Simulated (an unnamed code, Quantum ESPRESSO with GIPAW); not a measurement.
**Solid-state NMR of TeO2 by GIPAW**

Aim: the magnetic shielding tensor of every site in TeO2 and the field gradients at its nuclei.

Calculated with Quantum ESPRESSO with GIPAW 8.0dev (patched build); DFT, PBEsol, plane-wave PAW (pslibrary 1.0.0 recipes), scalar-relativistic, GIPAW; a patched development version of the program.

This is a report of a sequence of runs, with most program output left out.

## Step 1: The starting structure

It takes space group P4_12_12 (No. 92, tetragonal). The conventional cell has a = 4.796 Å, b = 4.796 Å, c = 7.626 Å, α = 90.00°, β = 90.00°, γ = 90.00°. Nearest to Te lie 4 O at 1.93 to 2.13 Å. Nearest to O lie 2 Te at 1.93 to 2.13 Å. Farther neighbours and most contacts between anions are not listed.

The cell is an entry of the Crystallography Open Database; it need not be the form that is stable at ambient conditions.

This structure had its atoms relaxed beforehand (DFT, PBEsol, plane-wave PAW (pslibrary 1.0.0 recipes), Quantum ESPRESSO with GIPAW), starting from the database entry, since shieldings follow bond lengths closely.

## Step 2: Self-consistent run

The shielding is a linear response of the occupied states, which this run provides. It is converged far beyond what an energy needs, since the response uses the wavefunctions themselves. No empty states are asked for: the response is solved without them. The mesh has a spacing of 0.22 Å⁻¹ at most. The PAW files were made with ld1.x from the pslibrary 1.0.0 recipes, with GIPAW reconstruction switched on.

scf.in

```
&control
  calculation = 'scf'
  prefix = 'x'
  outdir = './tmp/'
  pseudo_dir = './'
/
&system
  ibrav = 0
  nat = 12
  ntyp = 2
  ecutwfc = 55
  ecutrho = 330
  nbnd = 36
/
&electrons
  conv_thr = 1.0d-10
  mixing_beta = 0.7
  electron_maxstep = 100
/
ATOMIC_SPECIES
  Te 127.600 Te.pbesol-n-kjpaw_psl.1.0.0-gipaw.UPF
  O 15.999 O.pbesol-n-kjpaw_psl.1.0.0-gipaw.UPF
CELL_PARAMETERS angstrom
  4.79600000 0.00000000 0.00000000
  0.00000000 4.79600000 0.00000000
  0.00000000 0.00000000 7.62600000
ATOMIC_POSITIONS crystal
  Te 0.51886270 0.48113730 0.75000000
  Te 0.98113730 0.98113730 0.50000000
  Te 0.48113730 0.51886270 0.25000000
  Te 0.01886270 0.01886270 0.00000000
  O 0.25242043 0.13730716 0.80738733
  O 0.36269284 0.75242043 0.05738733
  O 0.74757957 0.86269284 0.30738733
  O 0.63730716 0.24757957 0.55738733
  O 0.75242043 0.36269284 0.94261267
  O 0.86269284 0.74757957 0.69261267
  O 0.24757957 0.63730716 0.44261267
  O 0.13730716 0.25242043 0.19261267
K_POINTS automatic
  6 6 4 1 1 1
```

The run is started by

```sh
$ mpirun -np 4 pw.x -nk 4 -in scf.in > scf.out
```

It converged in 46 cycles to an estimated accuracy of 4e-12 Ry, on 12 irreducible k-points.

## Step 3: Shieldings

A uniform field breaks periodicity, so gipaw.x applies it as a wave of small q and takes the limit. It solves for the first-order states, builds the induced current and gets the field at each nucleus by Biot–Savart; the PAW spheres add what the smooth waves miss near the nuclei. pawproj makes the reconstruction use the PAW data sets' own projectors.

nmr.in

```
&inputgipaw
  job = 'nmr'
  prefix = 'x'
  tmp_dir = './tmp/'
  restart_mode = 'from_scratch'
  verbosity = 'low'
  q_gipaw = 0.01
  spline_ps = .true.
  conv_threshold = 1.0d-11
  use_nmr_macroscopic_shape = .false.
  pawproj(1) = .true.
  pawproj(2) = .true.
/
```

The run is started by

```sh
$ mpirun -np 4 gipaw.x -in nmr.in > nmr.out
```

Hardware: 4 MPI ranks.

The f-sum rule is met to 0.0039 of 73.0 (0.005 %). Converged shieldings require that this miss be small, but a small miss does not prove them. This build smooths some augmentation functions of the files as it reads them, which, it says, moves results; by how much was not measured here.

From the symmetric part of each tensor, with principal values σ11 ≤ σ22 ≤ σ33: σ_iso is their mean, the span is σ33 − σ11 and the skew 3(σ_iso − σ22)/span. (gipaw.x prints an anisotropy in another convention.)

```tsv
site	atom no.	atoms in cell	σ_iso (ppm)	span (ppm)	skew
Te	1	4	1444	828	-0.08
O	5	8	12.6	78.3	-0.42
```

The macroscopic shape term is switched off. For a spherical sample the valence susceptibility of this run would add about 6 ppm to every site, a rough estimate, since the susceptibility converges slowly and lacks part of the PAW terms. Differences within the crystal don't depend on it, but shieldings of different compounds can't be compared to better than a few ppm without it.

In this run the largest span among the lighter atoms is that of O (site symmetry 1), with principal values -32.1, 23.6 and 46.2 ppm.

## Step 4: Quadrupolar couplings

17O has a quadrupole moment, which couples to the field gradient and broadens the lines. The gradient is a property of the ground-state density and needs no response; it is taken from a second code that counts the whole PAW charge. C_Q = eQV_zz/h, with Q = -0.02558 barn for 17O.

This step: DFT, PBEsol, plane-wave PAW, default files (PAW set soft_2), scalar-relativistic, field gradients (unnamed code), on the same atoms.

input.yaml

```yaml
crystal:
  lattice:
    - [4.796, 0.0, 0.0]
    - [0.0, 4.796, 0.0]
    - [0.0, 0.0, 7.626]
  atoms:
    - { symbol: Te, position: [0.518862696, 0.481137304, 0.75] }
    - { symbol: Te, position: [0.981137304, 0.981137304, 0.5] }
    - { symbol: Te, position: [0.481137304, 0.518862696, 0.25] }
    - { symbol: Te, position: [0.018862696, 0.018862696, 0.0] }
    - { symbol: O, position: [0.252420432, 0.1373071638, 0.8073873253] }
    - { symbol: O, position: [0.3626928362, 0.752420432, 0.0573873253] }
    - { symbol: O, position: [0.747579568, 0.8626928362, 0.3073873253] }
    - { symbol: O, position: [0.6373071638, 0.247579568, 0.5573873253] }
    - { symbol: O, position: [0.752420432, 0.3626928362, 0.9426126747] }
    - { symbol: O, position: [0.8626928362, 0.747579568, 0.6926126747] }
    - { symbol: O, position: [0.247579568, 0.6373071638, 0.4426126747] }
    - { symbol: O, position: [0.1373071638, 0.252420432, 0.1926126747] }
kpoints:
  mp_grid: { grid: [6, 6, 4] }
scf:
  occupations: { method: fixed }
hamiltonian:
  xc: pbesol
  pseudopotentials: { kind: paw, frozen_core: stored }
output:
  forces: false
  stress: false
  efg: { quadrupole_moments_barn: { O: -0.02558 } }
```

The run is started by

```sh
$ dft run input.yaml --threads 4 --pin off --max-ram 8192MiB --backend cpu --events-out ev --progress --plain --runs-dir out
```

The job ended after 8.4 s (4 threads; peak memory 0.6 GiB).

Among nuclei of half-integer spin the second-order effect is largest for 17O on O (spin 5/2, C_Q -7.63 MHz): at 9.4 T it moves the centre of gravity of the MAS line by -129 ppm from δ_iso, and by a quarter of that at twice the field, by δ_Q = −(3/40)(C_Q/ν0)²(1 + η²/3)[I(I+1) − 3/4]/[I²(2I−1)²] × 10⁶ ppm with ν0 = 54.3 MHz.

## Step 5: NMR parameters by site

Covalently bonded atoms count as neighbours within 1.18 times the sum of their radii. Otherwise a cation's neighbours lie within 1.2 times its shortest bond (1.3 for large cations, each anion's radius taken off where they differ), and an anion's are the cations that count it.

```tsv
site	atom no.	atoms in cell	surroundings	bonds (Å)	σ_iso (ppm)	C_Q (MHz)	η_Q
Te	1	4	TeO4	1.93 to 2.13	1444	-	-
O	5	8	bound to Te2	1.93 to 2.13	12.6	-7.63	0.52
```

Simulated spectrum: 17O fast MAS, 7.05 T (40.7 MHz), central transition to second order, lines broadened by 7.6 ppm; the axis counts ppm from the isotropic position of O, as −Δσ; rigid lattice, with dipolar and J couplings and satellite transitions left out.

| offset (ppm) | intensity |
| --- | --- |
| 34 | 0.00 |
| 14 | 0.00 |
| -5 | 0.01 |
| -25 | 0.29 |
| -43 | 0.31 |
| -63 | 0.34 |
| -83 | 0.36 |
| -101 | 0.39 |
| -121 | 0.43 |
| -141 | 0.49 |
| -159 | 0.60 |
| -174 | 0.83 |
| -179 | 0.74 |
| -198 | 0.57 |
| -218 | 0.52 |
| -236 | 0.51 |
| -256 | 0.53 |
| -276 | 0.58 |
| -294 | 0.81 |
| -300 | 1.00 |
| -314 | 0.43 |
| -334 | 0.33 |
| -352 | 0.29 |
| -372 | 0.26 |
| -391 | 0.24 |
| -411 | 0.22 |
| -429 | 0.20 |
| -449 | 0.08 |
| -469 | 0.07 |
| -487 | 0.07 |
| -507 | 0.07 |
| -527 | 0.06 |
| -545 | 0.06 |
| -565 | 0.00 |
| -585 | 0.00 |
| -603 | 0.00 |

Most prominent maxima (ppm: height): -174: 0.83, -300: 1.00.

Simulated spectrum: 125Te static powder, 14.1 T (191.0 MHz), lines broadened by 17 ppm; the axis counts ppm from the isotropic position of Te, as −Δσ; rigid lattice, with dipolar and J couplings left out.

offset (ppm), intensity and a bar:
```
      524       0.00 
      493       0.00 
      461       0.00 
      429       0.10 ###
      400       0.32 ##########
      368       0.34 ##########
      336       0.35 ###########
      306       0.36 ###########
      275       0.38 ###########
      243       0.39 ############
      213       0.41 ############
      182       0.43 #############
      150       0.45 ##############
      118       0.48 ##############
       88       0.52 ###############
       57       0.57 #################
       25       0.65 ###################
       -5       0.80 ########################
      -22       1.00 ##############################
      -36       0.85 ##########################
      -68       0.66 ####################
      -98       0.58 #################
     -129       0.52 ################
     -161       0.49 ###############
     -193       0.46 ##############
     -223       0.44 #############
     -254       0.42 ############
     -286       0.40 ############
     -316       0.38 ############
     -347       0.37 ###########
     -379       0.35 ###########
     -409       0.08 ##
     -440       0.00 
     -472       0.00 
     -502       0.00
```

Most prominent maxima (ppm: height): -22: 1.00.

## Step 6: What the settings change

Each row names what was changed: another functional shows how far the paramagnetic term hangs on the exchange-correlation form.

Changes of σ_iso (ppm) against the run above (PBEsol, cutoffs 55 and 330 Ry, mesh 6×6×4).

```tsv
run	f-sum miss	Te	O
LDA	0.0036	-79.2	-11.7
```

## Step 7: A bad input

One more run, with a slip of the kind that is easily made.

Changes to nmr.in since step 3:

```diff
@@ -6,3 +6,3 @@
   verbosity = 'low'
-  q_gipaw = 0.01
+  q_gipaw = 0.5
   spline_ps = .true.
```

The run is started by

```sh
$ mpirun -np 4 gipaw.x -in nmr.in > nmr.out
```

The run was cut off at the time limit set for it, so what the fault does to the result is not seen. The fault: a field wave vector far too long. The field is then no longer uniform over the cell, and the limit q → 0 is not reached.

## Step 8: Results

| Property | Result |
| --- | --- |
| 17O shielding without shape term | 12.6 ppm |
| 17O size of C_Q | 7.63 MHz |
| 125Te shielding without shape term | 1444 ppm |

What this shows: 17O has one site (bound to Te2), with isotropic shielding 12.6 ppm (shape term left out) and C_Q -7.63 MHz. A shift needs a reference, δ = σ_ref − σ, fixed on measured compounds; for 17O of this kind at this level too few were at hand, or they scattered too widely about a line, so none is given. A finer mesh and a higher cutoff were not carried through on these files. The largest change with the functional is 79.2 ppm in absolute shielding; part of that drops out once each functional has its own reference line. Spin-orbit coupling is missing, which matters for Te and for the light atoms bound to such centres. The scalar-relativistic files are used with non-relativistic response operators, which weighs most on the heavy atoms' own shieldings. In PBE checks against another PAW code, field gradients made this way came out (cores as stored) 4 to 9 % larger on O (three silicas and corundum) and 6 % smaller on Al (corundum alone). This build of gipaw.x prints that it is not audited and that its numbers are no references by themselves. It also reports spline_ps as false although the input sets it; why was not traced. The field gradients use PAW files made for PBE. Without spin-orbit coupling, gradients at and beside the heavy atoms are unsure. pw.x warned of eigenvalues not converged in some cycles of 1 ground-state run, which then met the threshold.

[Logs are printed without paths, hosts, clocks, repeated set-up lines and the standing remarks that a program may print on its own settings, such as how far it seeks lower states.]

[Hosts, paths, dates, database ids (printed as entryN), source tags and the programs' standing remarks are cut or masked in the printed files.]

[Where no reference line passes its bar on scatter, no shift is given, so a measured shift of this compound may stand uncompared.]
